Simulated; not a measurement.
# Charge state −3 of V_Sn in SnO2 (P4_2/mnm), part 2 of 2

One charge state (−3) of a vacancy in SnO2 (P4_2/mnm), run in a cell of 72 host atoms with 1 Sn taken out.

Plane-wave PAW DFT, PBEsol; relaxation and single points of a defect supercell at fixed charge in a uniform background.

So far: The structure; Relaxing the atoms, PBEsol.

**2. Relaxing the atoms, PBEsol (continued)**

Level of this step: plane-wave PAW DFT, PBEsol; relaxation of all atoms of a defect supercell at fixed charge in a uniform background; PAW set soft_1.

The steps of the relaxation:

```tsv
step	energy less that of the first step (eV)	largest force component (eV/Å)
1	0.0000	3.7973
2	-2.8252	0.7642
3	-3.1191	0.1875
4	-3.1468	0.1116
5	-3.1281	0.1431
6	-3.1571	0.0334
7	-3.1581	0.0103
```

Relaxation step 5 was tried and not accepted.

The atoms that moved most (Å, from the sites as typed, ahead of the random displacement, the mean shift of all atoms taken out):

```tsv
atom	dx	dy	dz	length
O34	-0.066	0.033	0.105	0.129
O28	-0.034	0.066	-0.105	0.128
O53	0.033	-0.065	0.103	0.127
O47	0.065	-0.034	-0.103	0.127
O27	-0.068	0.046	-0.025	0.086
O24	-0.046	0.068	0.025	0.086
O45	0.045	-0.067	-0.025	0.084
O42	0.066	-0.044	0.025	0.084
```

The largest force component ends at 0.0103 eV/Å, within the tolerance of 0.02 eV/Å. The energy fell by 3.16 eV, counted from the randomly displaced start.

The atoms nearest to the centre after the run:

```tsv
atom	distance (Å)
O68	2.093
O18	2.093
O47	2.189
O53	2.194
O28	2.196
O34	2.201
Sn62	3.139
Sn56	3.146
```

**3. Single point on the relaxed structure**

Defect states can disperse in a cell of this size, so the energy is taken again at a 2×2×2 shifted mesh, on the relaxed structure. This run also reports how far each state near the gap is spread, and the spin density at the nuclei.

The sampling is now a 2×2×2 shifted mesh.

Input file qm3_M1.point/input.yaml:

```yaml
crystal:
  checkpoint: "../qm3_M1.relax.run"
  host: checkpoint
total_charge: -3
basis:
  ecutwfc: 420
  xc_grid: 2
hamiltonian:
  xc: pbesol
  pseudopotentials: { kind: paw, paw: { folder: soft_1 }, xc_functional: pbe }
kpoints:
  mp_grid: { grid: [2, 2, 2], shift: [0.5, 0.5, 0.5] }
magnetization:
  spin_polarized: true
  initial_magnetization: 1
  spin_locking: { lock_magnetization: hard }
scf:
  occupations: { method: fermi_dirac, width: 0.01 }
  max_iter: 80
output:
  forces: true
  eigenvalues: true
  charged_corrections:
    epsilon: [4.6, 4.6, 4.91]
    static_epsilon: [13.48, 13.48, 10.41]
    defect_position: [0.5, 0.5, 0.666667]
  eigenstates: { localisation: true }
  populations: true
  efg: {}
checkpoint:
  read: "../qm3_M1.relax.run"
  write: "../qm3_M1.point.run"
  compress: false
  write_wavefunctions: false
  write_every: 100000
```

Launch:

```bash
dft run input.yaml --threads 4 --pin off --max-ram 15073MiB --backend cpu --events-out ev --progress --plain --runs-dir out
```

Numbers of over 12 decimals in the logs are rounded to 6 here.

Output:

```text
[...]
crystal.checkpoint: the structure is that of <dir>, a `relax` run, at its step 7: its result, under pbesol at a charge of -3 e; 71 atoms read, 0 with a starting moment; crystal.structure_sha256 for this input is
Sn: output.efg is read without spin–orbit coupling, which moves field gradients at and beside such atoms by some per cent and up to a factor of two; PAW files take it under magnetization.noncollinear and magnetization.spin_orbit
[...]
Crystal: 71 atoms, lattice volume = 876.309 Å³
Basis set: ecut = 420 eV, 17113 PW (Γ), exchange–correlation on 128×128×144 points (8 copies of the dense FFT grid, shifted against one another)
Bands: 378, of which v1, the nominal top of the filled ones, is band 307 counted from 1 (306 counted from 0)
Symmetry: 1 space group operations
[...]
k-points: 4 of 8 (time reversal used)
[...]
Stability of the state it starts from, as read at its close in the collinear treatment: not read negative (Ritz values of 1 − χ₀K, real part plus size of imaginary part, from 0.98 to 1.1, by its mixing steps under no symmetry); [...]
Starting moments: Σ|m| = 1 μB on 71 of 71 sites; this step starts from the density that it was given
[...]
iter 1 solved again at ethr=1.34e-6 eV; its pass at ethr=3.10e-3 eV (dr2=8.24e-3 eV) is discarded
[...]
SCF iter  15: F=-163730.218963 eV  HF=-163730.218963 eV  |F-HF|=2.59e-9  |Δ(HF+E_count)|=  5.82e-11  Δρ=5.69e-7 (↑2.42e-7 ↓5.69e-7)  dr2=5.52e-9  dr2_m=5.98e-10  M=1.000 μB ∫|m|=1.109 μB  ethr=3.83e-12  ⟨swp⟩=2.0  Hψ=4924  notcnv=0
SCF 1 converged in 15 iterations: F = -163730.218963 eV  dr2 = 5.52e-9
[...]
SCF converged after 15 iterations
[...]
Magnetization: 1.0000 μB (307.0000 up, 306.0000 down)
Absolute magnetization: 1.1111 μB (∫|ρ↑−ρ↓|, with the PAW one-centre terms)
[...]
Per-site moments (μB) at R_I (Å): [(-0.000297535, 0.846149), (-8.921962348539461e-5, 0.851826), (0.000929578, 0.854105), [... 68 left out ...]
Free energy (F): -163730.218963 eV
[...]
Internal energy: -163730.216826 eV  (E = F + TS)
E sigma→0 (E₀):  -163730.217895 eV
Entropy (-TS):   -0.002137 eV (-0.030 meV/atom)
Fermi energy:    8.901067 (↑ 9.771873, ↓ 8.901067) eV
[...]
--- Forces (eV/Å), atoms counted from 1 ---
  atom   1  Sn     0.00681896    -0.00076519    -0.01922239
  atom   2  Sn     0.00058314    -0.00446854     0.00335326
  [... 10 atoms left out ...]
  atom  13  Sn    -0.00500908    -0.01035059     0.04202413
  [... 4 atoms left out ...]
  atom  18  O      0.01037580     0.01275537     0.00598592
  [... 9 atoms left out ...]
  atom  28  O     -0.02299278    -0.01926822     0.00734962
  [... 5 atoms left out ...]
  atom  34  O      0.01819556     0.02935693    -0.00758172
  [... 12 atoms left out ...]
  atom  47  O     -0.01742053    -0.02623791     0.00573685
  [... 5 atoms left out ...]
  atom  53  O      0.02803086     0.01673454    -0.00499973
  [... 2 atoms left out ...]
  atom  56  Sn    -0.02453289    -0.01695761    -0.00211993
  [... 4 atoms left out ...]
  atom  61  Sn     0.01217298     0.00774257    -0.04215800
  atom  62  Sn     0.01550512     0.02433567     0.00039467
  [... 5 atoms left out ...]
  atom  68  O     -0.01447842    -0.01022662     0.00557385
  [... 3 atoms left out ...]
  max |Σ_I F_I| component: 3.04e-5 eV/Å
--- PAW observables at the nuclei: V_zz in 10²¹ V/m², potentials from the cell's mean, atoms counted from 1 ---
  [... 24 lines on atoms farther from the defect left out ...]
  atom  13  Sn V_zz =   -10.699832   η = 0.4023   by run symmetry: allowed
            electrostatic potential = -8173.845885 V   contact ρ = 1309576.915337 e/Å³   contact ρ_s (e/Å³): all electrons -0.403575, valence -0.397636
  [... 8 lines on atoms farther from the defect left out ...]
  atom  18  O  V_zz =    +7.260677   η = 0.4777   by run symmetry: allowed
[...]
atom  28  O  V_zz =    +9.745136   η = 0.2479   by run symmetry: allowed
[...]
atom  34  O  V_zz =    +9.740213   η = 0.2471   by run symmetry: allowed
[...]
atom  47  O  V_zz =    +9.733265   η = 0.2442   by run symmetry: allowed
[...]
atom  53  O  V_zz =    +9.730830   η = 0.2438   by run symmetry: allowed
[...]
atom  56  Sn V_zz =    +7.289735   η = 0.2444   by run symmetry: allowed
[...]
atom  61  Sn V_zz =   -10.707595   η = 0.3990   by run symmetry: allowed
[...]
atom  62  Sn V_zz =    +7.295401   η = 0.2478   by run symmetry: allowed
[...]
atom  68  O  V_zz =    +7.258552   η = 0.4746   by run symmetry: allowed
[...]
F Makov-Payne    = n/a  (the rows are of the electrons' constant alone; dft place-levels tells what screens the charge)
[...]
--- Band table (eV; the first three rows and the last of 8) ---
[...]
[... further k-points left out ...]
--- Löwdin populations: 71 sites ---
  site symbol       q [e]    m [muB]
     0     Sn     12.3153    -0.0011
     1     Sn     12.3214    -0.0003
  [... 10 atoms left out ...]
    12     Sn     12.3211    -0.0045
  [... 4 atoms left out ...]
    17      O      6.7277     0.1445
  [... 9 atoms left out ...]
    27      O      6.7610     0.1578
  [... 5 atoms left out ...]
    33      O      6.7610     0.1579
  [... 12 atoms left out ...]
    46      O      6.7607     0.1577
  [... 5 atoms left out ...]
    52      O      6.7608     0.1576
  [... 2 atoms left out ...]
    55     Sn     12.3169    -0.0089
  [... 4 atoms left out ...]
    60     Sn     12.3210    -0.0045
    61     Sn     12.3169    -0.0089
  [... 5 atoms left out ...]
    67      O      6.7277     0.1448
  [... 3 atoms left out ...]
  spilling = 0.005133 (of n_electrons = 613.000000)
```

The job ended after 4.3 min (4 threads of Arm Neoverse V2, shared host; peak memory 6.1 GiB; 17 min of CPU time).

Under PBEsol at a 2×2×2 shifted mesh the largest force component on this structure is 0.04 eV/Å.

States next to the filling edge at the first k-point, on the run's own zero (eigenstates.tsv). The participation number counts the atoms that a state is spread over, of 71; bands count from 0.

```tsv
spin	band	energy (eV)	occupation	participation	largest share on	share
down	300	8.576	1.00	7.3	O53	0.18
down	301	8.599	1.00	10.8	O18	0.15
down	302	8.733	1.00	11.5	O34	0.13
down	303	8.738	1.00	10.5	O53	0.14
down	304	8.769	1.00	6.8	O28	0.19
down	305	8.868	0.96	9.3	O28	0.14
down	306	8.942	0.02	9.5	O34	0.14
down	307	10.827	0.00	68.2	O18	0.02
down	308	12.184	0.00	48.2	Sn32	0.04
down	309	12.369	0.00	51.7	Sn14	0.04
down	310	12.462	0.00	59.5	Sn2	0.03
up	301	8.469	1.00	9.7	O34	0.16
up	302	8.505	1.00	11.4	O68	0.15
up	303	8.513	1.00	12.4	O18	0.13
up	304	8.584	1.00	11.9	O28	0.13
up	305	8.645	1.00	13.3	O34	0.12
up	306	8.735	1.00	7.8	O28	0.18
up	307	10.808	0.00	68.3	O18	0.02
up	308	12.168	0.00	48.2	Sn32	0.04
up	309	12.355	0.00	52.0	Sn14	0.04
up	310	12.453	0.00	59.1	Sn2	0.03
up	311	12.904	0.00	57.2	Sn19	0.03
```

Under PBEsol at the first k-point of a 2×2×2 shifted mesh, the highest filled state is spin down, spread over 9 of 71 atoms, and the lowest empty one, 0.07 eV above it, is spin down, spread over 9 of 71 atoms.

Löwdin populations of the atoms near the centre, and their excess over far atoms of the same element, which can also hold differences between inequivalent host sites (the log counts sites from 0):

```tsv
atom	distance from the centre (Å)	electrons	excess
O68	2.09	6.728	-0.085
O18	2.09	6.728	-0.085
O47	2.19	6.761	-0.052
O53	2.19	6.761	-0.052
O28	2.20	6.761	-0.052
O34	2.20	6.761	-0.052
Sn62	3.14	12.317	0.002
Sn56	3.15	12.317	0.002
```

The largest moments in the atoms' spheres: O34 0.13, O28 0.13, O47 0.13, O53 0.13, O68 0.12, O18 0.12 μB.

Isotropic hyperfine couplings from the contact spin densities (Fermi contact term with core polarisation, no dipolar part), the largest:

```tsv
atom	isotope	distance from the centre (Å)	contact spin density (e/Å³)	A (MHz)
Sn62	119Sn	3.14	-0.543	134.8
Sn56	119Sn	3.15	-0.543	134.8
Sn61	119Sn	3.67	-0.404	100.4
Sn13	119Sn	3.67	-0.404	100.2
Sn67	119Sn	3.68	-0.396	98.4
Sn7	119Sn	3.68	-0.395	98.2
Sn31	119Sn	3.71	-0.373	92.5
Sn49	119Sn	3.70	-0.372	92.5
Sn25	119Sn	3.71	-0.372	92.5
Sn43	119Sn	3.70	-0.372	92.5
```

**4. Summary of results**

```json
{
  "charge": "−3",
  "total moment": "1.00 μB, locked in the input",
  "energy gained in the first finished relaxation of this state as set up": "3.16 eV, from the randomly displaced start",
  "largest displacement from the ideal sites": "0.13 Å",
  "atoms nearest to the centre": "O 2.09, O 2.09, O 2.19, O 2.19, O 2.20, O 2.20 Å",
  "highest filled state at the first k-point": "spin down, spread over 9 of 71 atoms",
  "lowest empty state at the first k-point": "0.07 eV above it, spin down, spread over 9 of 71 atoms",
  "largest moment in an atom's sphere": "0.13 μB on O34; 5 others come within a tenth of that",
  "largest contact hyperfine coupling": "135 MHz (119Sn, Sn62)"
}
```

**Reading.** At charge −3 the cell relaxes by 3.16 eV from its start (a figure that depends in part on that start) in its first finished relaxation; after the last one (PBEsol) atoms stand up to 0.13 Å from the ideal sites; at the first k-point the highest filled state is spread over 9 of 71 atoms and the lowest empty one lies 0.07 eV above it. The energy fell by 3.158 eV from the randomly displaced start; against the sites as typed, O34 ends farthest off, by 0.13 Å, once the mean shift is taken out. Keep in mind: PBEsol makes the gap too small and tends to spread out bound carriers; spin–orbit coupling, which can matter with heavy atoms, is left out.

[Logs are printed without paths, hosts, clocks, repeated set-up lines and the standing remarks that a program may print on its own settings, such as how far it seeks lower states.]

[Hosts, paths, dates, database ids (printed as entryN), source tags and the programs' standing remarks are cut or masked in the printed files.]

[A defect's name tells the site on which it was built; relaxed atoms can leave that site.]

[For some hosts the program warned that the k-mesh of the response run may be too coarse for force constants and the static dielectric constant; such warnings are not shown here.]
